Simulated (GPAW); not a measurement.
# Dielectric function and optical constants of CdTe

Aim: the dielectric function of CdTe, and the optical constants that follow from it. The cell comes from an older database entry, whose edges can differ from later determinations, mostly by under a per cent.

Main program and level: GPAW 26.7.0; DFT, PBE, plane-wave PAW (GPAW data sets), scalar-relativistic, RPA, optical limit.

The database entry behind the starting cell differs from later determinations by our own check (an axis about 1.1 % short against later determinations), so it need not match the best structure at ambient conditions.

### 1. Starting point

Symmetry: F-43m, No. 216, cubic system. The conventional cell has a = 6.410 Å, b = 6.410 Å, c = 6.410 Å, α = 90.00°, β = 90.00°, γ = 90.00°. Nearest to Te lie 4 Cd at 2.78 Å. Nearest to Cd lie 4 Te at 2.78 Å. Farther neighbours and most contacts between anions are not listed.

Coordinates:

```xyz
2
Lattice="0.0000 3.2050 3.2050 3.2050 0.0000 3.2050 3.2050 3.2050 0.0000" Properties=species:S:1:pos:R:3 pbc="T T T"
Te    4.8075    4.8075    4.8075
Cd    0.0000    0.0000    0.0000
```

### 2. Dielectric function, RPA

Transitions between filled and empty bands, summed over the zone, give the optical response, so mesh, band count and broadening shape it.

The induced potential is part of this response.

df.py reads:

```python
from gpaw.response.df import DielectricFunction

df = DielectricFunction('full.gpw', frequencies={'type': 'nonlinear', 'domega0': 0.03, 'omega2': 8},
                        ecut=50,
                        eta=0.15,
                        nbands=40,
                        txt='df.txt')
for direction in ['x']:
    df.get_dielectric_function(xc='RPA', direction=direction, filename=f'df_{direction}.csv')
```

On the command line:

```sh
$ OMP_NUM_THREADS=1 python df.py
```

Numbers of over 12 decimals in the logs are rounded to 6 here.

The log of the run:

```text
Using integrator: PointIntegrator
NonLinearFrequencyDescriptor(from 0.000 to 42.921 eV, 445 points)
Nonperiodic BCs:  [False False False]
Using integrator: PointIntegrator
NonLinearFrequencyDescriptor(from 0.000 to 42.921 eV, 445 points)
Nonperiodic BCs:  [False False False]

Calculating chi0 body with:
    Ground state adapter containing:
    Number of spins: 1
    Number of kpoints: 729
    Number of irreducible kpoints: 35
    Number of completely occupied states: 9
    Number of partially occupied states: 9

    Linear response parametrization:
    q_c: [0.0, 0.0, 0.0]
    Number of frequency points: 445
    Planewave cutoff: 50.0
    Number of bands: 40
    Number of planewaves: 59
    Broadening (eta): 0.15

Integrating chi0 body.

Symmetries of q_c:
    Direct symmetries (Uq -> q): 24
    Indirect symmetries (TUq -> q): 24
In total 48 allowed symmetries.

35 groups of equivalent kpoints. 95.198903% reduction.

Integral kind: spectral function

Calculating chi0 optical extensions with:
    Ground state adapter containing:
    Number of spins: 1
    Number of kpoints: 729
    Number of irreducible kpoints: 35
    Number of completely occupied states: 9
    Number of partially occupied states: 9

    Linear response parametrization:
    Number of frequency points: 445
    Planewave cutoff: 50.0
    Number of bands: 40
    Number of planewaves: 59
    Broadening (eta): 0.15
Integrating chi0 head and wings.

Symmetries of q_c:
    Direct symmetries (Uq -> q): 24
    Indirect symmetries (TUq -> q): 24
In total 48 allowed symmetries.

35 groups of equivalent kpoints. 95.198903% reduction.

Integral kind: spectral function wings
```

The job ended after 7.2 s (1 thread of Intel Xeon Platinum 8488C (Sapphire Rapids), shared host; peak memory 0.3 GiB).

Numbers from this step:

* electronic dielectric constant ε∞, mean over x, y and z (by symmetry where fewer were run): 8.626
* main peak of Im epsilon, first axis: 4.418 eV

Some rows of df_x.csv (energy; Re and Im without local fields; Re and Im with them):

```text
0.000000, 9.575331, 0.000000, 8.626275, 0.000000
0.429336, 9.947943, 0.360156, 8.987118, 0.351668
0.878195, 9.252649, 3.120709, 8.257304, 3.113347
1.347938, 9.656229, 0.937704, 8.547663, 0.890193
1.840057, 9.074898, 3.446974, 7.883576, 3.320531
2.356191, 11.809238, 6.056486, 10.399661, 5.511797
2.898142, 9.471156, 6.157631, 7.971024, 5.468246
3.467895, 6.584205, 8.647314, 5.426520, 7.673713
4.067647, 10.322814, 8.197131, 7.811625, 6.184063
4.699832, -0.032611, 10.435831, 0.158401, 8.654110
5.367152, -1.605866, 10.348935, -0.559147, 8.695556
6.072622, -2.059112, 7.272862, -0.691196, 5.603532
6.819608, -3.344177, 4.886826, -1.882382, 4.683704
7.611886, -2.816477, 3.014364, -1.868705, 3.279341
8.453705, -1.752919, 1.753521, -1.374182, 1.831549
9.349861, -1.237077, 1.473928, -0.768394, 1.476762
10.305790, -0.717414, 0.882653, -0.535209, 0.895037
11.327680, -0.377015, 1.021750, -0.036941, 0.972158
12.422601, -0.020924, 0.688815, 0.088135, 0.649329
13.598673, -0.035261, 0.673860, 0.106421, 0.659075
```

The Im ε, E ∥ x has structure finer than the step of the table below, so its rows give means over 0.5 eV, whole bins alone (the curve runs from 0 to 14.0 eV). Peaks (eV: height): 0.88: 3.11, 1.77: 3.85, 3.43: 7.68, 4.42: 12.2, 5.17: 8.98.

Values under the direct gap are tails of Lorentzian lines. Table of Im ε, E ∥ x by photon energy; means over each step:

```tsv
photon energy (eV)	Im ε, E ∥ x
0.5	0.656
1.0	1.93
1.5	1.70
2.0	2.72
2.5	5.73
3.0	6.06
3.5	6.83
4.0	6.54
4.5	10.8
5.0	8.04
5.5	7.48
6.0	5.47
6.5	5.02
7.0	3.87
7.5	3.22
8.0	2.37
8.5	1.80
9.0	1.49
9.5	1.36
10.0	1.23
10.5	0.894
11.0	0.925
11.5	0.995
12.0	0.741
12.5	0.660
13.0	0.756
13.5	0.675
```

Re ε, E ∥ x against photon energy:

```tsv
photon energy (eV)	Re ε, E ∥ x
0.0	8.63
0.5	9.14
1.0	7.12
1.5	9.36
2.0	8.54
2.5	8.62
3.0	7.82
3.5	5.01
4.0	6.89
4.5	2.50
5.0	2.06
5.5	-1.72
6.0	-0.621
6.5	-1.51
7.0	-2.16
7.5	-1.49
8.0	-1.53
8.5	-1.32
9.0	-0.837
9.5	-0.727
10.0	-0.626
10.5	-0.345
11.0	-0.166
11.5	-0.117
12.0	-0.190
12.5	0.108
13.0	0.157
13.5	0.0998
```

The loss function −Im 1/ε at q → 0, E ∥ x has structure finer than the step of the table below, so its rows give means over 0.5 eV, whole bins alone (the curve runs from 0 to 14.0 eV). Peaks (eV: height): 12.26: 1.65.

Values under the direct gap are tails of Lorentzian lines. Table of loss function −Im 1/ε at q → 0, E ∥ x by energy loss; means over each step:

```tsv
energy loss (eV)	loss function −Im 1/ε at q → 0, E ∥ x
0.5	0.00733
1.0	0.0283
1.5	0.0183
2.0	0.0316
2.5	0.0521
3.0	0.0636
3.5	0.0876
4.0	0.0740
4.5	0.0852
5.0	0.121
5.5	0.131
6.0	0.179
6.5	0.186
7.0	0.209
7.5	0.249
8.0	0.294
8.5	0.364
9.0	0.509
9.5	0.584
10.0	0.646
10.5	0.950
11.0	1.06
11.5	0.984
12.0	1.31
12.5	1.48
13.0	1.28
13.5	1.46
```

The reflectivity at normal incidence, E ∥ x has structure finer than the step of the table below, so its rows give means over 0.5 eV, whole bins alone (the curve runs from 0 to 14.0 eV). Peaks (eV: height): 2.36: 31.5, 3.43: 31.4, 4.56: 42.1, 5.56: 44.9, 6.99: 44.1, 7.73: 44.7, 10.17: 36.7.

The reflectivity at normal incidence, E ∥ x by photon energy; means over each step:

```tsv
photon energy (eV)	reflectivity at normal incidence, E ∥ x (%)
0.5	25.5
1.0	23.6
1.5	26.0
2.0	26.2
2.5	30.1
3.0	29.1
3.5	29.3
4.0	29.2
4.5	40.1
5.0	35.3
5.5	42.0
6.0	36.1
6.5	38.3
7.0	42.0
7.5	39.3
8.0	41.3
8.5	41.2
9.0	34.6
9.5	32.5
10.0	32.1
10.5	28.6
11.0	21.1
11.5	20.6
12.0	23.6
12.5	14.9
13.0	13.4
13.5	14.9
```

The refractive index n and extinction k by photon energy:

```tsv
photon energy (eV)	n	k
0.0	2.94	0
0.5	3.02	0.0800
1.0	2.69	0.367
1.5	3.07	0.211
2.0	2.94	0.353
2.5	3.09	0.974
3.0	2.97	1.01
3.5	2.64	1.40
4.0	2.80	0.986
4.5	2.70	2.19
5.0	2.25	1.73
5.5	1.79	2.22
6.0	1.56	1.75
6.5	1.33	1.81
7.0	1.04	1.80
7.5	1.08	1.63
8.0	0.818	1.48
8.5	0.671	1.33
9.0	0.679	1.14
9.5	0.625	1.06
10.0	0.659	1.03
10.5	0.559	0.811
11.0	0.634	0.754
11.5	0.689	0.769
12.0	0.539	0.693
12.5	0.624	0.531
13.0	0.687	0.561
13.5	0.622	0.536
```

At chosen wavelengths:

```tsv
wavelength (nm)	n	k	R (%)	1/α
1064	2.78	0.178	22.3	475 nm
800	3.12	0.254	26.7	250 nm
532	3.35	0.758	31.2	56 nm
405	2.98	1.044	29.6	31 nm
365	2.84	1.326	31.2	22 nm
248	2.25	1.733	33.7	11 nm
193	1.38	1.853	39.3	8.3 nm
```

Below the direct gap, k and the depth come from the tails of the Lorentzian lines, not from transitions.

Rows near the edge hang on the gap, which this functional as a rule makes too small, and phonon-assisted absorption is left out.

### 3. Summary of results

| Property | Result |
| --- | --- |
| electronic dielectric constant ε∞, mean over x, y and z (by symmetry where fewer were run) (RPA) | 8.63 |
| main peak of Im epsilon, first axis | 4.42 eV |

**Reading.** At this level (PBE, RPA) CdTe has ε∞ = 8.63 and n = 3.09 at 1550 nm, and Im ε peaks at 4.4 eV. Local fields change the static value along x from 9.58 to 8.63 (-10 %). Distinct maxima of Im ε, read by a parabola through the highest points, lie at 2.63 eV (6.3), 3.45 eV (7.7), 4.42 eV (12) and 5.19 eV (9.0). Excitons and phonon-assisted transitions are missing; PBE gaps are as a rule too small, which pulls the onset down and ε∞ up. Spin-orbit coupling is left out although heavy atoms are present. The sum runs over mesh points, so small or evenly spaced maxima can still be ripples of the mesh. In this version of GPAW the matrix elements of the optical limit are incomplete, which can lower ε − 1 by up to a tenth where first-row anions or d states rule, and shift it by more in d metals.

[Machine, clock and banner lines and Python warnings are left out of the logs.]

[Logs are printed without paths, hosts, clocks, repeated set-up lines and the standing remarks that a program may print on its own settings, such as how far it seeks lower states.]

[Hosts, paths, dates, database ids (printed as entryN), source tags and the programs' standing remarks are cut or masked in the printed files.]
